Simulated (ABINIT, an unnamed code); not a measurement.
# K2S (Fm-3m): one start, several treatments of the self-energy, part 2 of 2

How much does the gap of K2S (Fm-3m) depend on the approximation to the self-energy?

ABINIT 10.8.3.22 (patched build); PBE and many-body steps on it, plane waves. Known limits of the many-body steps: not at the basis limit; coarse k mesh.

So far. Step 5 (G0W0, von der Linden-Horsch plasmon pole): Against G0W0 in ABINIT (2×2×2 mesh, 78 bands, screening to 114.3 eV, Godby-Needs plasmon pole), the gap moves by +0.110 eV. Step 6 (G0W0, Hybertsen-Louie plasmon pole): Against G0W0 in ABINIT (2×2×2 mesh, 78 bands, screening to 114.3 eV, Godby-Needs plasmon pole), the gap moves by +0.118 eV.

## Step 7: One-shot COHSEX

This step: one-shot COHSEX on PBE, plane waves, norm-conserving pseudopotentials.

Contents of run.abi:

```
acell 3*1.0 Angstrom
rprim 
  -0.000000000000 3.695500000000 3.695500000000
  3.695500000000 -0.000000000000 3.695500000000
  3.695500000000 3.695500000000 -0.000000000000
ntypat 2
znucl 19 16
natom 3
typat 1 1 2
xred 
  0.250000000000 0.250000000000 0.250000000000
  0.750000000000 0.750000000000 0.750000000000
  0.000000000000 0.000000000000 0.000000000000
pp_dirpath "pseudos"
pseudos "K.upf, S.upf"
ecut 33
ngkpt 2 2 2
nshiftk 1
shiftk 0 0 0
kptopt 1
chksymbreak 0
istwfk *1
occopt 1
irdwfk 1
optdriver 4
nband 78
gwcalctyp 7
ecutsigx 33
symsigma 1
nkptgw 2
kptgw 
  0.5000000000 0.5000000000 0.0000000000
  0.0000000000 0.0000000000 0.0000000000
bdgw 
  11 14
  10 15
ecuteps 4.2
irdscr 1
indata_prefix "in"
outdata_prefix "out"
tmpdata_prefix "tmp"
```

Command:

```
abinit run.abi > log
```

Numbers of over 12 decimals in the logs are rounded to 6 here.

Log:

```text
.Version 10.8.3.22 of ABINIT. v10.8.2 released Aug 2026.

 Symmetries : space group Fm -3 m (#225); Bravais cF (face-center cubic)
[... echo of the input left out ...]
== DATASET  1 ==================================================================
-   mpi_nproc: 1, omp_nthreads: -1 (-1 if OMP is not activated)

--- !DatasetInfo
iteration_state: {dtset: 1, }
dimensions: {natom: 3, nkpt: 3, mband: 78, nsppol: 1, nspinor: 1, nspden: 1, mpw: 6218, }
cutoff_energies: {ecut:  33.0, pawecutdg:  -1.0, }
[...]
Band     E0 <VxcDFT>   SigX SigC(E0)      Z dSigC/dE  Sig(E)    E-E0       E
[...]
14   7.147  -8.988  -4.067  -4.220   1.000   0.000  -8.287   0.700   7.848
       15   7.147  -8.988  -4.067  -4.220   1.000   0.000  -8.287   0.700   7.848

== END DATASET(S) ==============================================================
================================================================================

 -outvars: echo values of variables after computation  --------
           etotal      0.0000000000E+00
            nband          78
             nkpt           3
          spgroup         225
 [... the other variables as echoed above ...]

 Calculation completed.
```

This step gave:

| Item | Value |
| --- | --- |
| quasiparticle gap on the points computed | 5.12 eV |
| starting gap on the mesh | 2.395 eV |
| k of the valence top | 0.5, 0.5, 0 |
| k of the conduction bottom | 0, 0, 0 |
| least direct quasiparticle gap on the computed points | 5.289 eV |

Against G0W0 in ABINIT (2×2×2 mesh, 78 bands, screening to 114.3 eV, Godby-Needs plasmon pole), the gap moves by +1.368 eV.

## Step 8: One-shot Hartree-Fock

This step: one-shot Hartree-Fock on PBE, plane waves, norm-conserving pseudopotentials.

Changes to run.abi since step 7:

```diff
@@ -25,4 +25,4 @@
 optdriver 4
-nband 78
-gwcalctyp 7
+nband 16
+gwcalctyp 5
 ecutsigx 33
@@ -36,4 +36,4 @@
   10 15
-ecuteps 4.2
-irdscr 1
+ixc_sigma 40
+fftgw 31
 indata_prefix "in"
```

Command:

```
abinit run.abi > log
```

Log:

```text
.Version 10.8.3.22 of ABINIT. v10.8.2 released Aug 2026.

 Symmetries : space group Fm -3 m (#225); Bravais cF (face-center cubic)
[... echo of the input left out ...]
== DATASET  1 ==================================================================
-   mpi_nproc: 1, omp_nthreads: -1 (-1 if OMP is not activated)

--- !DatasetInfo
iteration_state: {dtset: 1, }
dimensions: {natom: 3, nkpt: 3, mband: 16, nsppol: 1, nspinor: 1, nspden: 1, mpw: 6218, }
cutoff_energies: {ecut:  33.0, pawecutdg:  -1.0, }
[...]
Band     E0 <VxcDFT>   SigX SigC(E0)      Z dSigC/dE  Sig(E)    E-E0       E
[...]
14   7.147  -8.988  -4.067   0.000   1.000   0.000  -4.067   4.920  12.068
       15   7.147  -8.988  -4.067   0.000   1.000   0.000  -4.067   4.920  12.068

== END DATASET(S) ==============================================================
================================================================================

 -outvars: echo values of variables after computation  --------
           etotal      0.0000000000E+00
            nband          16
             nkpt           3
          spgroup         225
 [... the other variables as echoed above ...]

 Calculation completed.
```

Numbers from this step:

| Item | Value |
| --- | --- |
| quasiparticle gap on the points computed | 8.849 eV |
| starting gap on the mesh | 2.395 eV |
| k of the valence top | 0.5, 0.5, 0 |
| k of the conduction bottom | 0, 0, 0 |
| least direct quasiparticle gap on the computed points | 9.013 eV |

Against G0W0 in ABINIT (2×2×2 mesh, 78 bands, screening to 114.3 eV, Godby-Needs plasmon pole), the gap moves by +5.097 eV.

## Step 9: Screening, 2×2×2 mesh, 78 bands, screening to 114.3 eV

This step: RPA screening on PBE, plane waves, norm-conserving pseudopotentials.

Changes to run.abi since step 8:

```diff
@@ -24,16 +24,14 @@
 irdwfk 1
-optdriver 4
-nband 16
-gwcalctyp 5
-ecutsigx 33
-symsigma 1
-nkptgw 2
-kptgw 
-  0.5000000000 0.5000000000 0.0000000000
-  0.0000000000 0.0000000000 0.0000000000
-bdgw 
-  11 14
-  10 15
-ixc_sigma 40
-fftgw 31
+optdriver 3
+nband 78
+ecuteps 4.2
+inclvkb 2
+awtr 1
+symchi 1
+gwcalctyp 2
+nfreqre 16
+freqremax 40 eV
+nfreqim 8
+spmeth 1
+nomegasf 120
 indata_prefix "in"
```

Command:

```
abinit run.abi > log
```

Log:

```text
.Version 10.8.3.22 of ABINIT. v10.8.2 released Aug 2026.

 Symmetries : space group Fm -3 m (#225); Bravais cF (face-center cubic)
[... echo of the input left out ...]
== DATASET  1 ==================================================================
-   mpi_nproc: 1, omp_nthreads: -1 (-1 if OMP is not activated)

--- !DatasetInfo
iteration_state: {dtset: 1, }
dimensions: {natom: 3, nkpt: 3, mband: 78, nsppol: 1, nspinor: 1, nspden: 1, mpw: 6218, }
cutoff_energies: {ecut:  33.0, pawecutdg:  -1.0, }
electrons: {nelect:   2.40000000E+01, charge:   0.00000000E+00, occopt:   1.00000000E+00, tsmear:   1.00000000E-02, }

 SCREENING: Calculation of the susceptibility and dielectric matrices

 Based on a program developped by R.W. Godby, V. Olevano, G. Onida, and L. Reining.
 Incorporated in ABINIT by V. Olevano, G.-M. Rignanese, and M. Torrent.
.Using double precision arithmetic ; gwpc =  8

[... cell and pseudopotentials left out ...]
--------------------------------------------------------------------------------

 ==== K-mesh for the wavefunctions ====
 Number of points in the irreducible wedge :     3
[... list of points left out ...]
 Together with 48 symmetry operations and time-reversal symmetry
 yields     8 points in the full Brillouin Zone.

 ==== Q-mesh for the screening function ====
 Number of points in the irreducible wedge :     3
[... list of points left out ...]
 Together with 48 symmetry operations and time-reversal symmetry
 yields     8 points in the full Brillouin Zone.

 setmesh: FFT mesh size selected  =    36x   36x   36
          total number of points  =        46656

 vcoul_init : cutoff-mode = AUXILIARY_FUNCTION
 q-points for optical limit:   1
     1)      0.000010    0.000020    0.000030

- screening: taking advantage of time-reversal symmetry
- Maximum band index for partially occupied states nbvw = 12
- Remaining bands to be divided among processors   nbcw = 66
- Number of bands treated by each node ~66

 Number of electrons calculated from density =   24.0000; Expected =   24.0000
 average of density, n =  0.035234
 r_s =    1.8923
 omega_plasma =   18.1067 [eV]

 calculating chi0 at frequencies [eV] :
  1    0.000000E+00    0.000000E+00
  2    2.666667E+00    0.000000E+00
  3    5.333333E+00    0.000000E+00
[...]
23    0.000000E+00    4.611449E+01
 24    0.000000E+00    6.492970E+01

--------------------------------------------------------------------------------
  q-point number  1        q = ( 0.000000, 0.000000, 0.000000) [r.l.u.]
--------------------------------------------------------------------------------
[... chi0 elements left out ...]
  [... further frequencies ...]

 No. of calculated frequencies >  15, stop printing
 For q-point:  0.000010 0.000020 0.000030
  dielectric constant =   3.4138
  dielectric constant without local fields =   4.1842

  Average fulfillment of the sum rule on Im[epsilon] for q-point    1 :     57.35  [%]
[... wings left out ...]
  q-point number  2        q = ( 0.500000, 0.000000, 0.000000) [r.l.u.]
--------------------------------------------------------------------------------
[... chi0 elements left out ...]
  [... further frequencies ...]

 No. of calculated frequencies >  15, stop printing
  Average fulfillment of the sum rule on Im[epsilon] for q-point    2 :     64.40  [%]

 [... 1 further q-points ...]
```

Numbers from this step:

```
ε∞ with local fields, on this mesh, along the program's q direction : 3.414
the same without local fields                                       : 4.184
plasma frequency                                                    : 18.11 eV
plane waves in the screening matrix                                 : 283
```

## Step 10: G0W0, contour deformation

This step: G0W0 on PBE, plane waves, norm-conserving pseudopotentials.

Changes to run.abi since step 9:

```diff
@@ -24,14 +24,16 @@
 irdwfk 1
-optdriver 3
+optdriver 4
 nband 78
+gwcalctyp 2
+ecutsigx 33
+symsigma 1
+nkptgw 2
+kptgw 
+  0.5000000000 0.5000000000 0.0000000000
+  0.0000000000 0.0000000000 0.0000000000
+bdgw 
+  11 14
+  10 15
 ecuteps 4.2
-inclvkb 2
-awtr 1
-symchi 1
-gwcalctyp 2
-nfreqre 16
-freqremax 40 eV
-nfreqim 8
-spmeth 1
-nomegasf 120
+irdscr 1
 indata_prefix "in"
```

Command:

```
abinit run.abi > log
```

Log:

```text
.Version 10.8.3.22 of ABINIT. v10.8.2 released Aug 2026.

 Symmetries : space group Fm -3 m (#225); Bravais cF (face-center cubic)
[... echo of the input left out ...]
== DATASET  1 ==================================================================
-   mpi_nproc: 1, omp_nthreads: -1 (-1 if OMP is not activated)

--- !DatasetInfo
iteration_state: {dtset: 1, }
dimensions: {natom: 3, nkpt: 3, mband: 78, nsppol: 1, nspinor: 1, nspden: 1, mpw: 6218, }
cutoff_energies: {ecut:  33.0, pawecutdg:  -1.0, }
[...]
Band     E0 <VxcDFT>   SigX SigC(E0)      Z dSigC/dE  Sig(E)    E-E0       E
[...]
15   7.147  -8.988  -4.067  -2.866   0.775  -0.291  -7.396   1.592   8.739
       15   0.000   0.000   0.000   0.001   0.000   0.000   0.000   0.000   0.000

== END DATASET(S) ==============================================================
================================================================================

 -outvars: echo values of variables after computation  --------
           etotal      0.0000000000E+00
            nband          78
             nkpt           3
          spgroup         225
 [... the other variables as echoed above ...]

 Calculation completed.
```

Numbers from this step:

* G0W0 gap on the points computed: 3.623 eV
* starting gap on the mesh: 2.395 eV
* k of the valence top: 0.5, 0.5, 0
* k of the conduction bottom: 0, 0, 0
* least direct G0W0 gap on the computed points: 3.805 eV

Against G0W0 in ABINIT (2×2×2 mesh, 78 bands, screening to 114.3 eV, Godby-Needs plasmon pole), the gap moves by −0.129 eV.

## Step 11: The runs together

```csv
run,mesh,bands,screening cutoff (eV),DFT gap (eV),gap on the mesh (eV),direct (eV),ε∞ used
"G0W0, Godby-Needs plasmon pole",2×2×2,78,114.3,2.395,3.752,3.940,3.40
"G0W0, von der Linden-Horsch plasmon pole",2×2×2,78,114.3,2.395,3.862,4.067,3.40
"G0W0, Hybertsen-Louie plasmon pole",2×2×2,78,114.3,2.395,3.870,4.073,3.40
one-shot COHSEX,2×2×2,78,114.3,2.395,5.120,5.289,3.40
one-shot Hartree-Fock,2×2×2,-,-,2.395,8.849,9.013,-
"G0W0, contour deformation",2×2×2,78,114.3,2.395,3.623,3.805,3.41
```

## Step 12: Outcome

```
G0W0, Godby-Needs plasmon pole           : 3.752 eV
G0W0, von der Linden-Horsch plasmon pole : 3.862 eV
G0W0, Hybertsen-Louie plasmon pole       : 3.870 eV
one-shot COHSEX                          : 5.120 eV
one-shot Hartree-Fock                    : 8.849 eV
G0W0, contour deformation                : 3.623 eV
known limits                             : not at the basis limit; coarse k mesh
```

G0W0, von der Linden-Horsch plasmon pole: +0.110 eV against G0W0, Godby-Needs plasmon pole. G0W0, Hybertsen-Louie plasmon pole: +0.118 eV against G0W0, Godby-Needs plasmon pole. One-shot COHSEX: +1.368 eV against G0W0, Godby-Needs plasmon pole. One-shot Hartree-Fock: +5.097 eV against G0W0, Godby-Needs plasmon pole. G0W0, contour deformation: −0.129 eV against G0W0, Godby-Needs plasmon pole. Bare exchange alone opens the gap to 8.85 eV; against G0W0, correlation takes back 5.10 eV. Static COHSEX lies above G0W0: it lacks the factor Z and overstates the Coulomb hole of the filled states. Bands and cutoff are finite, so the gap is not at the basis limit. The miss can reach some tenths of an eV and take either sign; the mesh is an error of its own. In the G0W0 runs levels were corrected at 2 k points alone, so a gap called «on the mesh» is the least over those, and an edge elsewhere would be missed. The 2×2×2 mesh is coarse for this cell, which bears on the long-range parts of exchange and screening.

[Paths, hosts, dates, memory and timing lines, banners, echoed tables and standing remarks are left out of the program output.]

[Logs are printed without paths, hosts, clocks, repeated set-up lines and the standing remarks that a program may print on its own settings, such as how far it seeks lower states.]

[Runs of the session that timed out or met a known fault of the program may be left out.]

[Hosts, paths, dates, database ids (printed as entryN), source tags and the programs' standing remarks are cut or masked in the printed files.]

[G0W0 gaps are taken among the corrected bands and points alone; a level outside them can change the order at an edge.]

[Where the unnamed code stands beside ABINIT at settings called matched, ABINIT's density can come from a denser mesh and the files from another edition; pairs whose starting gaps differed by over 0.03 eV were left out, so agreement reads better than it is.]
